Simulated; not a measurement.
## AlN (F-43m): mode 4 T2 against volume, fitted and tested on a withheld row

System: AlN (F-43m), 1 N and 1 Al in the cell. From the study “Phonons of AlN (F-43m) against volume”.

Method: DFT LDA, scalar-relativistic, plane waves, PAW; PAW set soft_1. Settings shared by all rows: cutoff 420 eV. These are harmonic frequencies at zero temperature: anharmonic shifts, linewidths and thermal expansion are left out. The PAW files were made for PBE; the program adapts parts of them to the functional of the run, but their partial waves stay those of PBE, an approximation that was not tested in this session. Only the zone centre was solved, so an instability at another wavevector cannot show here.

Without the LO-TO term; each mode is tracked from rest by its pattern, and modes that stay within 0.3 cm⁻¹ of each other stand once; shape and atoms are relaxed in each cell where symmetry leaves them free.

Results; the value marked ? is withheld:

```tsv
volume (Å³/atom)	mode 4 T2 (cm⁻¹)
9.2098	770.2
9.4144	747.5
9.6191	725.7
9.8238	704.7
10.028	684.5
10.131	674.6
10.233	665.0
10.438	646.2
10.642	628.1
10.847	?
```

**Question.** What mode 4 T2 should the row at volume = 10.847 Å³/atom hold? Fit a suitable law to the other rows.

**Law.** A mode obeys ln ω = const − γ ln V where its Grüneisen parameter γ is constant; over this range γ drifts, so a cubic in u = ln(V/10.131) is fitted. In symbols, ln ω = c0 + c1 u + c2 u² + c3 u³, with mode 4 T2 in cm⁻¹.

**Fit.** Least squares on 9 rows gives c0 = 6.51415, c1 = -1.4289, c2 = -0.44719 and c3 = -0.43151.

```tsv
volume (Å³/atom)	ln ω	computed	fit	computed − fit
9.2098	6.6467	770.2	770.22	-0.02
9.4144	6.6167	747.5	747.50	0.00
9.6191	6.5871	725.7	725.67	0.03
9.8238	6.5578	704.7	704.68	0.02
10.028	6.5287	684.5	684.51	-0.01
10.131	6.5141	674.6	674.62	-0.02
10.233	6.4998	665.0	665.00	0.00
10.438	6.4711	646.2	646.18	0.02
10.642	6.4427	628.1	628.10	0.00
```

At u = 0 the slope gives γ = −c1 = 1.43, and γ changes by −2 c2 = 0.894 per unit of ln V.

**Prediction.** At volume = 10.847 Å³/atom, the fit gives ln ω = 6.4143, so the law predicts 610.54 cm⁻¹. The computed value is 610.6 cm⁻¹, within one unit of its last digit of the prediction. The row lies beyond the fitted rows, so this is an extrapolation.

Measured cost of this study's runs, whether or not they are used above (LDA, AlN, 2 atoms, cutoff 420 eV), all on 4 threads of AMD EPYC 7B13 (Zen 3), shared host:

| run | k-mesh | runs | wall time |
| --- | --- | --- | --- |
| cell relaxation | 10×10×10 | 1 | 1.3 s |
| cell relaxation | 12×12×12 | 1 | 1.5 s |
| DFPT phonons and Raman tensors | 12×12×12 | 1 | 25 s |
| SCF | 12×12×12 | 9 | 0.42 to 0.48 s each |
| DFPT phonons | 12×12×12 | 9 | 4.3 to 5 s each |

[Logs are printed without paths, hosts, clocks, repeated set-up lines and the standing remarks that a program may print on its own settings, such as how far it seeks lower states.]

[Hosts, paths, dates, database ids (printed as entryN), source tags and the programs' standing remarks are cut or masked in the printed files.]
